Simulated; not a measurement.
# Moving the knobs of a GW run on In2S3 (R-3c)

Aim: change settings of a G0W0 run on In2S3 (R-3c) and see what moves.

Program: an electronic-structure code. Level of theory: G0W0 on LDA, plane waves, PAW; PAW set soft_1. Results are calculated unless marked as measured.

**1. Starting point**

It takes space group R-3c (No. 167, trigonal). Conventional cell: a = 6.561 Å, b = 6.561 Å, c = 17.570 Å, α = 90.00°, β = 90.00°, γ = 120.00°. Nearest to In lie 6 S at 2.55 to 2.69 Å. Nearest to S lie 4 In at 2.55 to 2.69 Å. Farther neighbours and most contacts between anions are not listed.

Geometry: measured cell, ions relaxed with LDA. The runs that relaxed it are not among those shown.

**2. The base run: 2×2×2 mesh, 495 empty bands, screening to 100 eV, PAW set soft_1 files**

G0W0 replaces the xc potential by the self-energy, built once from these orbitals. Only a window of levels is corrected, while the sums run over the empty bands that the input names. This step takes PAW set soft_1 files.

Contents of input.yaml:

```yaml
crystal:
  lattice:
    - [3.2805, 1.8939975581, 5.8566666667]
    - [-3.2805, 1.8939975581, 5.8566666667]
    - [0.0, -3.7879951162, 5.8566666667]
  atoms:
    - { symbol: In, position: [0.3553784726, 0.3553784726, 0.3553784726] }
    - { symbol: In, position: [0.1446215274, 0.1446215274, 0.1446215274] }
    - { symbol: In, position: [0.6446215274, 0.6446215274, 0.6446215274] }
    - { symbol: In, position: [0.8553784726, 0.8553784726, 0.8553784726] }
    - { symbol: S, position: [0.5468948785, 0.9531051215, 0.25] }
    - { symbol: S, position: [0.25, 0.5468948785, 0.9531051215] }
    - { symbol: S, position: [0.9531051215, 0.25, 0.5468948785] }
    - { symbol: S, position: [0.4531051215, 0.0468948785, 0.75] }
    - { symbol: S, position: [0.75, 0.4531051215, 0.0468948785] }
    - { symbol: S, position: [0.0468948785, 0.75, 0.4531051215] }
kpoints:
  mp_grid: { grid: [2, 2, 2] }
hamiltonian:
  xc: lda
  pseudopotentials: { kind: paw, paw: { folder: soft_1 }, xc_functional: pbe }
scf:
  occupations: { method: fixed }
gw:
  n_empty_bands: 495
  ecut_chi: 100
  qp_bands: [v3, c3]
  qp_kpoints: band_edges
  screening: { model: contour_deformation }
```

Command:

```bash
$ dft run input.yaml --threads 4 --pin off --max-ram 138240MiB --backend cuda --events-out ev --progress --plain --runs-dir out --devices 1 --max-vram 26GiB
```

Numbers of over 12 decimals in the logs are rounded to 6 here.

The log of the run:

```text
GPUs: using 1 of 1 available (devices: 1).
Engine: dft, x86_64-unknown-linux-gnu
Pseudopotentials: kind: paw
Pseudopotential: In, paw, valence charge 13, recommended cutoff 420 eV (normal), soft_1/In.paw
Pseudopotential: S, paw, valence charge 6, recommended cutoff 420 eV (normal), soft_1/S.paw
Functional definition: SPW92
  exchange = slater_x
  correlation = pw_c
device memory: the entry about to start is reckoned to put 5.3 GiB on a device that reports 67.5 GiB free (of which the cap on the GPU budget leaves the run 26.0 GiB)
GPU FFT provider: cuFFT
GPU libraries: cuBLAS 13.8.2, cuFFT 12.4.0, cuSOLVER 12.3.4
Crystal: 10 atoms, lattice volume = 218.334 Å³
Basis set: ecut = 420 eV, 4243 PW (Γ)
Bands: 54, of which v1, the nominal top of the filled ones, is band 44 counted from 1 (43 counted from 0)
Symmetry: 12 space group operations
Space group: R-3c (ITA 167), of the structure as read, at distance tolerance 6.0e-5 Å
k-points: 4 of 8
Non-local potential: In, projectors of the file, l = 0: 2, l = 1: 2, l = 2: 2, l = 3: 1
Non-local potential: S, projectors of the file, l = 0: 2, l = 1: 2, l = 2: 1
PAW form: soft (Blöchl's): semilocal exchange-correlation on the pseudo side does not see the compensation charge
PAW frozen core: In, regenerated for the run's functional, and the local potential with it (the file was generated under x = pbe(κ = 0.804, μ = 0.219515), c = pbe(β = 0.066725))
PAW frozen core: S, regenerated for the run's functional, and the local potential with it (the file was generated under x = pbe(κ = 0.804, μ = 0.219515), c = pbe(β = 0.066725))
PAW one-centre angular grid: In, 590 points (default); XC on 64 Gauss nodes
PAW one-centre angular grid: S, 110 points (default); XC on 64 Gauss nodes
Initial density: superposition of atomic densities (chi_scale 0.1, normalization cell, long waves kept (reshape's long-wave potential 0.00 eV rms))
Initial wavefunctions: pseudopotential atomic-orbital guess
GPU buffer pool allocated for 110592 grid points (all kernels)
GPU transforms: local potential and band sums: pruned to the plane-wave sphere, on 48×48×48
Functional: x = slater, c = lda
SCF iter   1: F=—  HF=-27051.981477 eV  |F-HF|=—  |Δ(HF+E_count)|=         —  Δρ=2.95e-2  dr2=1.55e0  ethr=3.10e-3  ⟨swp⟩=5.2  Hψ=743  notcnv=0  defer=30
preconditioner: auto → Resta (q_TF=auto, 2.345 Å⁻¹)  ε∞=4.1  [insulator: Δε(μ)=0.699 eV  Ē_g=13.307 eV  n_scr=58 (ndim 8)  ℏωp=23.6 eV  f_vac=0.002  ε∞_Penn≈4.1]
SCF iter   2: F=—  HF=-27051.599092 eV  |F-HF|=—  |Δ(HF+E_count)|=   3.82e-1  Δρ=1.58e-2  dr2=3.85e-1  ethr=1.76e-3  ⟨swp⟩=2.0  Hψ=261  notcnv=0  defer=31
SCF iter   3: F=—  HF=-27051.491328 eV  |F-HF|=—  |Δ(HF+E_count)|=   1.08e-1  Δρ=2.07e-3  dr2=1.15e-2  ethr=4.38e-4  ⟨swp⟩=2.8  Hψ=285  notcnv=0  defer=32
[...]
NSCF: frozen V_eff on 1 k-points
SCF converged after 8 iterations
Free energy (F): -27051.490190 eV
Harris-Foulkes:  -27051.490190 eV  (|F-HF|=3.54e-9)
Internal energy: -27051.490190 eV  (E = F + TS)
E sigma→0 (E₀):  -27051.490190 eV
Fermi energy:    6.747979 eV
--- Per-component energies (eV) ---
  E_band       = -169.879580
  E_kinetic    = 1518.470792
  E_local      = -5541.923033  (includes V_loc(G=0)·N_el)
  E_nonlocal   = 1538.368711
  E_hartree    = 2179.940013
  E_xc         = -1093.456404
  E_vxc        = -855.870862  (∫ρ·V_xc dr)
  E_paw        = -19747.963541  (= ΣΔE_a)
  E_vpaw       = -1188.808091  (= ΣTr[D̂ρ^β])
  E_aug_tail   = 0.000295  (compensation charges beyond the density's cutoff)
  E_ewald      = -5906.984348
  E_core_change = 2.057324  (= ΣΔE_core)
  E_smearing   = -0.000000  (= −TS)
  E_closure    = 0.000000  (closes the sum)
  Σ components = -27051.490190   (vs F -27051.490190, Δ=0.00e0)
--- Band table (eV) ---
  k-point 0: bands = [... 40 lower, 6.6370, 6.6370, 6.6817, 6.6817, 7.2324, 9.2394, 9.6459, 11.7704, ... 6 higher]
  k-point 1: bands = [... 40 lower, 5.9173, 5.9173, 6.7267, 6.7267, 9.0658, 9.0658, 9.9656, 9.9656, ... 6 higher]
  k-point 2: bands = [... 40 lower, 5.9960, 6.3072, 6.7009, 6.7480, 9.4602, 9.5641, 9.6168, 10.3731, ... 6 higher]
  k-point 3: bands = [... 40 lower, 6.6179, 6.6179, 6.6179, 6.6179, 8.9757, 8.9757, 10.2280, 10.2280, ... 6 higher]
--- G₀W₀: contour deformation, 7 samples at zero and on the imaginary axis and 1 off it, 8 q-points, 495 empty bands' worth ---
  eigenvalues of the whole cell's RPA ε∞ on this k-mesh (on a slab, of 1 + 4πα/V) = 30.4655, 50.7121, 50.7121; static W/v taken at q = 0 is 0.022843
  bands read: the sum over 539 bands ends inside a degenerate multiplet in 3 slots, whose members it reads at an even weight; the widest, k=0: bands 539 to 540 (counted from 1) at 1/2 each
  gw.qp_kpoints: band_edges: 4 of 4 stored k-points solved, in 1 pass; an edge of the gap read off the rows below is read off those points alone
    ik  band        ε_KS         Σx   Σc(E_QP)       V_xc       Z   E_QP_lin       E_QP  E_QP is
     0    42      6.6370   -19.1038     2.3666   -16.5573  0.6999     6.4550     6.4572  root
     0    43      6.6817   -18.3527     2.4031   -15.7742  0.6953     6.5041     6.5062  root
     0    44      6.6817   -18.3527     2.4031   -15.7742  0.6953     6.5041     6.5062  root
     0    45      7.2324   -11.9336    -4.1122   -16.5667  0.7364     7.7924     7.7532  root
     0    46      9.2394   -11.2998    -3.7491   -15.4251  0.7149     9.6275     9.6155  root
     0    47      9.6459    -8.7346    -4.3747   -13.5428  0.7338    10.0993    10.0794  root
     1    42      5.9173   -18.0680     2.5838   -15.2950  0.6856     5.7267     5.7280  root
     1    43      6.7267   -18.5527     2.3521   -16.0247  0.6966     6.5487     6.5508  root
[...]
3    44      6.6179   -18.6846     2.4268   -16.0734  0.6962     6.4312     6.4335  root
     3    45      8.9757   -10.5034    -4.0113   -14.9421  0.7270     9.4207     9.4031  root
     3    46      8.9757   -10.5034    -4.0113   -14.9421  0.7270     9.4207     9.4031  root
     3    47     10.2280    -9.3540    -4.5029   -14.3091  0.7313    10.7000    10.6803  root
```

It took 7.6 s on 1 × NVIDIA H100 80GB HBM3 (shared by 3 runs) with 4 threads of AMD EPYC 7R13 (Zen 3), shared host; peak memory 1.5 GiB.

In the SCF lines HF is the Harris–Foulkes energy and dr2 the Hartree energy of the density residual, in eV; the loop may stop once dr2 is under the threshold and the program's other checks hold. Hψ counts applications of the Hamiltonian.

Numbers from this step:

- bands summed: 539
- RPA ε∞ on this mesh (eigenvalues): 30.47, 50.71, 50.71
- plane waves in the screening matrix: 495
- q-points in the mesh: 8
- G0W0 gap on the mesh: 1.189 eV
- k of the valence top: 0, -0.5, -0.5
- k of the conduction bottom: 0, 0, 0
- starting gap on the mesh: 0.4844 eV
- Z at the valence top: 0.6968
- Z at the conduction bottom: 0.7364
- least direct G0W0 gap on the computed points: 1.247 eV

The gap on the mesh goes from 0.48 eV to 1.19 eV, a correction of +0.70 eV. Between the two edge states, bare exchange in place of the xc potential would open the gap by 7.20 eV, and correlation takes back 6.49 eV.

**3. Variant: low screening cutoff**

input.yaml, as its differences from that of step 2:

```diff
@@ -24,4 +24,4 @@
 gw:
-  n_empty_bands: 495
-  ecut_chi: 100
+  n_empty_bands: 651
+  ecut_chi: 40
   qp_bands: [v3, c3]
```

The log of the run:

```text
GPUs: using 1 of 1 available (devices: 1).
[...]
GPU FFT provider: cuFFT
GPU libraries: cuBLAS 13.8.2, cuFFT 12.4.0, cuSOLVER 12.3.4
Crystal: 10 atoms, lattice volume = 218.334 Å³
Basis set: ecut = 420 eV, 4243 PW (Γ)
Bands: 54, of which v1, the nominal top of the filled ones, is band 44 counted from 1 (43 counted from 0)
[... 1 set-up line as in the run before ...]
[...]
k-points: 4 of 8
[...]
GPU buffer pool allocated for 110592 grid points (all kernels)
[...]
SCF iter   1: F=—  HF=-27051.981477 eV  |F-HF|=—  |Δ(HF+E_count)|=         —  Δρ=2.95e-2  dr2=1.55e0  ethr=3.10e-3  ⟨swp⟩=5.2  Hψ=743  notcnv=0  defer=30
[...]
SCF iter   8: F=-27051.490190 eV  HF=-27051.490190 eV  |F-HF|=3.54e-9  |Δ(HF+E_count)|=   3.24e-8  Δρ=2.50e-6  dr2=2.19e-8  ethr=1.14e-10  ⟨swp⟩=14.2  Hψ=952  notcnv=0
SCF 1 converged in 8 iterations: F = -27051.490190 eV  dr2 = 2.19e-8
[...]
0    43      6.6817   -18.3527     2.6594   -15.7742  0.7054     6.7621     6.7625  root
     0    44      6.6817   -18.3527     2.6594   -15.7742  0.7054     6.7621     6.7625  root
     0    45      7.2324   -11.9336    -3.8765   -16.5667  0.7455     8.0213     7.9890  root
     0    46      9.2394   -11.2998    -3.5090   -15.4251  0.7234     9.8795     9.8556  root
     0    47      9.6459    -8.7346    -4.2744   -13.5428  0.7386    10.2422    10.1796  root ?
     1    42      5.9173   -18.0680     2.8181   -15.2950  0.6952     5.9622     5.9624  root
     1    43      6.7267   -18.5527     2.6015   -16.0247  0.7067     6.7999     6.8002  root
     1    44      6.7267   -18.5527     2.6015   -16.0247  0.7067     6.7999     6.8002  root
[...]
3    44      6.6179   -18.6846     2.6816   -16.0734  0.7062     6.6880     6.6883  root
     3    45      8.9757   -10.5034    -3.8040   -14.9421  0.7336     9.6350     9.6103  root
     3    46      8.9757   -10.5034    -3.8040   -14.9421  0.7336     9.6350     9.6103  root
     3    47     10.2280    -9.3540    -4.3343   -14.3091  0.7426    10.8727    10.8489  root
[key lines of the parts left out:]
SCF converged after 8 iterations
Free energy (F): -27051.490190 eV
Fermi energy:    6.747979 eV
```

Wall time 7.6 s (1 × NVIDIA H100 80GB HBM3 (shared by 3 runs) with 4 threads); peak memory 1.5 GiB; 11 s of CPU time.

Against the base:

```tsv
setting	base	variant
empty bands	495	651
screening cutoff (eV)	100	40
```

```tsv
quantity	variant	base
starting gap on the mesh	0.484	0.484
G0W0 gap on the mesh	1.166	1.189
least direct G0W0 gap on the computed points	1.226	1.247
Z at the valence top	0.707	0.697
Z at the conduction bottom	0.746	0.736
```

**4. Variant: all filled levels at the zone centre**

input.yaml, as its differences from that of step 3:

```diff
@@ -24,6 +24,6 @@
 gw:
-  n_empty_bands: 651
-  ecut_chi: 40
-  qp_bands: [v3, c3]
-  qp_kpoints: band_edges
+  n_empty_bands: 495
+  ecut_chi: 100
+  qp_bands: [lowest, c2]
+  qp_kpoints: [[0, 0, 0]]
   screening: { model: contour_deformation }
```

The log of the run:

```text
GPUs: using 1 of 1 available (devices: 1).
[...]
GPU FFT provider: cuFFT
GPU libraries: cuBLAS 13.8.2, cuFFT 12.4.0, cuSOLVER 12.3.4
Crystal: 10 atoms, lattice volume = 218.334 Å³
Basis set: ecut = 420 eV, 4243 PW (Γ)
Bands: 54, of which v1, the nominal top of the filled ones, is band 44 counted from 1 (43 counted from 0)
[... 1 set-up line as in the run before ...]
[...]
k-points: 4 of 8
[...]
GPU buffer pool allocated for 110592 grid points (all kernels)
[...]
SCF iter   1: F=—  HF=-27051.981477 eV  |F-HF|=—  |Δ(HF+E_count)|=         —  Δρ=2.95e-2  dr2=1.55e0  ethr=3.10e-3  ⟨swp⟩=5.2  Hψ=743  notcnv=0  defer=30
[...]
SCF iter   8: F=-27051.490190 eV  HF=-27051.490190 eV  |F-HF|=3.54e-9  |Δ(HF+E_count)|=   3.24e-8  Δρ=2.50e-6  dr2=2.19e-8  ethr=1.14e-10  ⟨swp⟩=14.2  Hψ=952  notcnv=0
SCF 1 converged in 8 iterations: F = -27051.490190 eV  dr2 = 2.19e-8
[...]
0     8     -6.8438   -41.6327     6.9460   -32.9478  0.6825    -8.4823    -8.5828  root ?
     0     9     -6.8438   -41.6327     6.9460   -32.9478  0.6825    -8.4823    -8.5828  root ?
     0    10     -6.8011   -41.1328     6.8288   -32.6081  0.6805    -8.4040    -8.4971  root
     0    11     -6.7321   -41.7561     6.7986   -33.2070  0.6851    -8.3970    -8.4826  root
     0    12     -6.7321   -41.7561     6.7986   -33.2070  0.6851    -8.3970    -8.4826  root
     0    13     -6.7277   -41.7181     6.7821   -33.1815  0.6861    -8.3972    -8.4823  root
     0    14     -6.7272   -41.7070     6.7818   -33.1775  0.6850    -8.3904    -8.4749  root
[...]
0    21     -6.3556   -23.5130     8.1001   -15.5400  0.5519    -6.2285    -6.2284  root ?
[...]
0    43      6.6817   -18.3527     2.4031   -15.7742  0.6953     6.5041     6.5062  root
     0    44      6.6817   -18.3527     2.4031   -15.7742  0.6953     6.5041     6.5062  root
     0    45      7.2324   -11.9336    -4.1122   -16.5667  0.7364     7.7924     7.7532  root
     0    46      9.2394   -11.2998    -3.7491   -15.4251  0.7149     9.6275     9.6155  root
[key lines of the parts left out:]
SCF converged after 8 iterations
Free energy (F): -27051.490190 eV
Fermi energy:    6.747979 eV
```

It took 11 s on 1 × NVIDIA H100 80GB HBM3 (shared by 3 runs) with 4 threads; peak memory 1.4 GiB.

Absolute levels on the run's own zero. QP, by row, the first 40 of 46 rows:

```tsv
k index	band	KS (eV)	Sigma_x (eV)	Sigma_c (eV)	Vxc (eV)	Z	QP linearised (eV)	QP (eV)	source	doubts
0	1	-7.269	-38.57	7.449	-29.84	0.6691	-8.544	-8.55	root	sigma_c_rises
0	2	-7.269	-38.57	7.449	-29.84	0.6691	-8.544	-8.55	root	sigma_c_rises
0	3	-7.033	-39.79	7.165	-31.12	0.6648	-8.431	-8.532	root	energies_apart
0	4	-7.033	-39.79	7.165	-31.12	0.6648	-8.431	-8.532	root	energies_apart
0	5	-6.878	-41.48	6.942	-32.81	0.6828	-8.509	-8.607	root	
0	6	-6.878	-41.48	6.942	-32.81	0.6828	-8.509	-8.607	root	
0	7	-6.872	-40.45	6.931	-31.91	0.6714	-8.376	-8.474	root	
0	8	-6.844	-41.63	6.946	-32.95	0.6825	-8.482	-8.583	root	energies_apart
0	9	-6.844	-41.63	6.946	-32.95	0.6825	-8.482	-8.583	root	energies_apart
0	10	-6.801	-41.13	6.829	-32.61	0.6805	-8.404	-8.497	root	
0	11	-6.732	-41.76	6.799	-33.21	0.6851	-8.397	-8.483	root	
0	12	-6.732	-41.76	6.799	-33.21	0.6851	-8.397	-8.483	root	
0	13	-6.728	-41.72	6.782	-33.18	0.6861	-8.397	-8.482	root	
0	14	-6.727	-41.71	6.782	-33.18	0.685	-8.39	-8.475	root	
0	15	-6.727	-41.71	6.782	-33.18	0.685	-8.39	-8.475	root	
0	16	-6.721	-41.8	6.79	-33.26	0.6851	-8.388	-8.473	root	
0	17	-6.721	-41.8	6.79	-33.26	0.6851	-8.388	-8.473	root	
0	18	-6.686	-41.93	6.779	-33.39	0.6856	-8.356	-8.441	root	
0	19	-6.686	-41.93	6.779	-33.39	0.6856	-8.356	-8.441	root	
0	20	-6.677	-41.98	6.783	-33.44	0.6859	-8.353	-8.439	root	
0	21	-6.356	-23.51	8.1	-15.54	0.5519	-6.229	-6.228	root	z_under_floor
0	22	-4.578	-25.25	7.481	-17.71	0.6028	-4.629	-4.628	root	
0	23	-4.279	-26.15	7.336	-18.69	0.6147	-4.407	-4.406	root	
0	24	-4.279	-26.15	7.336	-18.69	0.6147	-4.407	-4.406	root	
0	25	-3.567	-27.86	7.054	-20.55	0.635	-3.826	-3.821	root	
0	26	-3.567	-27.86	7.054	-20.55	0.635	-3.826	-3.821	root	
0	27	0.2307	-18.23	4.042	-13.97	0.6846	0.0093	0.0141	root	
0	28	0.5829	-18.08	3.944	-13.94	0.6958	0.3833	0.3854	root	
0	29	2.313	-17.45	3.032	-14.3	0.7846	2.194	2.196	root	
0	30	2.508	-17.33	3.583	-13.54	0.7218	2.302	2.303	root	
0	31	2.508	-17.33	3.583	-13.54	0.7218	2.302	2.303	root	
0	32	3.124	-17.33	3.422	-13.74	0.7131	2.945	2.948	root	
0	33	3.746	-17.33	3.528	-13.65	0.6164	3.593	3.593	root	
0	34	3.746	-17.33	3.528	-13.65	0.6164	3.593	3.593	root	
0	35	4.105	-16.5	3.35	-12.98	0.6099	3.926	3.929	root	
0	36	5.928	-18.43	2.393	-15.88	0.6986	5.763	5.764	root	
0	37	5.928	-18.43	2.393	-15.88	0.6986	5.763	5.764	root	
0	38	6.242	-18.01	2.297	-15.59	0.7002	6.113	6.114	root	
0	39	6.301	-18.22	2.595	-15.41	0.6883	6.087	6.089	root	
0	40	6.301	-18.22	2.595	-15.41	0.6883	6.087	6.089	root
```

Against the base:

```tsv
setting	base	variant
levels asked	v3 to c3	lowest to c2
points asked	band edges	[[0, 0, 0]]
```

**5. Variant: accuracy level**

input.yaml, as its differences from that of step 4:

```diff
@@ -26,4 +26,5 @@
   ecut_chi: 100
-  qp_bands: [lowest, c2]
-  qp_kpoints: [[0, 0, 0]]
+  qp_bands: [v3, c3]
+  qp_kpoints: band_edges
   screening: { model: contour_deformation }
+accuracy: high
```

The log of the run:

```text
GPUs: using 1 of 1 available (devices: 1).
[...]
GPU FFT provider: cuFFT
GPU libraries: cuBLAS 13.8.2, cuFFT 12.4.0, cuSOLVER 12.3.4
Crystal: 10 atoms, lattice volume = 218.334 Å³
Basis set: ecut = 420 eV, 4243 PW (Γ)
Bands: 54, of which v1, the nominal top of the filled ones, is band 44 counted from 1 (43 counted from 0)
[... 1 set-up line as in the run before ...]
[...]
k-points: 4 of 8
[...]
GPU buffer pool allocated for 157464 grid points (all kernels)
[...]
SCF iter   1: F=—  HF=-27051.981479 eV  |F-HF|=—  |Δ(HF+E_count)|=         —  Δρ=2.95e-2  dr2=1.55e0  ethr=3.10e-3  ⟨swp⟩=5.2  Hψ=743  notcnv=0  defer=30
[...]
SCF iter   8: F=-27051.490191 eV  HF=-27051.490191 eV  |F-HF|=3.54e-9  |Δ(HF+E_count)|=   3.24e-8  Δρ=2.50e-6  dr2=2.19e-8  ethr=1.14e-10  ⟨swp⟩=14.2  Hψ=956  notcnv=0
SCF 1 converged in 8 iterations: F = -27051.490191 eV  dr2 = 2.19e-8
[...]
0    42      6.6370   -19.1038     2.3664   -16.5573  0.6998     6.4548     6.4570  root
     0    43      6.6817   -18.3527     2.4029   -15.7742  0.6953     6.5039     6.5060  root
     0    44      6.6817   -18.3527     2.4029   -15.7742  0.6953     6.5039     6.5060  root
     0    45      7.2324   -11.9336    -4.1169   -16.5667  0.7363     7.7921     7.7486  root
     0    46      9.2394   -11.2998    -3.7496   -15.4251  0.7149     9.6272     9.6151  root
     0    47      9.6459    -8.7346    -4.3760   -13.5428  0.7353    10.1002    10.0781  root
     1    42      5.9173   -18.0680     2.5834   -15.2950  0.6856     5.7266     5.7276  root
     1    43      6.7267   -18.5527     2.3520   -16.0247  0.6966     6.5486     6.5507  root
[...]
3    44      6.6179   -18.6846     2.4266   -16.0734  0.6962     6.4310     6.4334  root
     3    45      8.9757   -10.5034    -4.0125   -14.9421  0.7270     9.4204     9.4018  root
     3    46      8.9757   -10.5034    -4.0125   -14.9421  0.7270     9.4204     9.4018  root
     3    47     10.2280    -9.3540    -4.5040   -14.3091  0.7309    10.7007    10.6792  root
[key lines of the parts left out:]
SCF converged after 8 iterations
Free energy (F): -27051.490191 eV
Fermi energy:    6.747979 eV
```

Elapsed: 11 s, on 1 × NVIDIA H100 80GB HBM3 (shared by 3 runs) with 4 threads; peak memory 1.5 GiB; 10 s of CPU time.

The G0W0 gap on the mesh is 1.184 eV.

Against the base:

```tsv
setting	base	variant
accuracy	-	high
```

```tsv
quantity	variant	base
starting gap on the mesh	0.484	0.484
G0W0 gap on the mesh	1.184	1.189
least direct G0W0 gap on the computed points	1.243	1.247
Z at the valence top	0.697	0.697
Z at the conduction bottom	0.736	0.736
```

**6. Outcome**

| Item | Value |
| --- | --- |
| base | 1.19 eV, 7.6 s |
| low screening cutoff | 1.17 eV, 7.6 s |
| all filled levels at the zone centre | direct gap at the listed points 1.25 eV, 11 s |
| accuracy level | 1.18 eV, 11 s |

Low screening cutoff: the gap moves by −0.02 eV; such settings are too crude to quote. The variant differs from the base in empty bands and screening cutoff together, so the change can't be laid to one of them. All filled levels at the zone centre: only the listed points were computed; the least direct gap there is 1.25 eV, with levels asked and points asked changed against the base. Accuracy level: the gap moves by −0.005 eV. All runs here use a coarse mesh and modest cutoffs; they test settings and are not final values. The 2×2×2 mesh is coarse for this cell (its supercell is 14 Å along the shortest edge). The RPA ε∞ on it, from the LDA start, is 30.47 and 50.71; such meshes misread the long-range screening, most where the gap is narrow. The RPA ε∞ on this mesh reaches over 25; with a narrow direct gap a coarse mesh can overstate it, and the correction is then too small. The many-body steps are scalar-relativistic: spin-orbit coupling is not in them.

[Paths, hosts, dates, memory and timing lines, banners, echoed tables and standing remarks are left out of the program output.]

[Logs are printed without paths, hosts, clocks, repeated set-up lines and the standing remarks that a program may print on its own settings, such as how far it seeks lower states.]

[Runs of the session that timed out or met a known fault of the program may be left out.]

[Cells called generated may have been cut or substituted from an entry of the Crystallography Open Database or the Materials Project.]

[Hosts, paths, dates, database ids (printed as entryN), source tags and the programs' standing remarks are cut or masked in the printed files.]
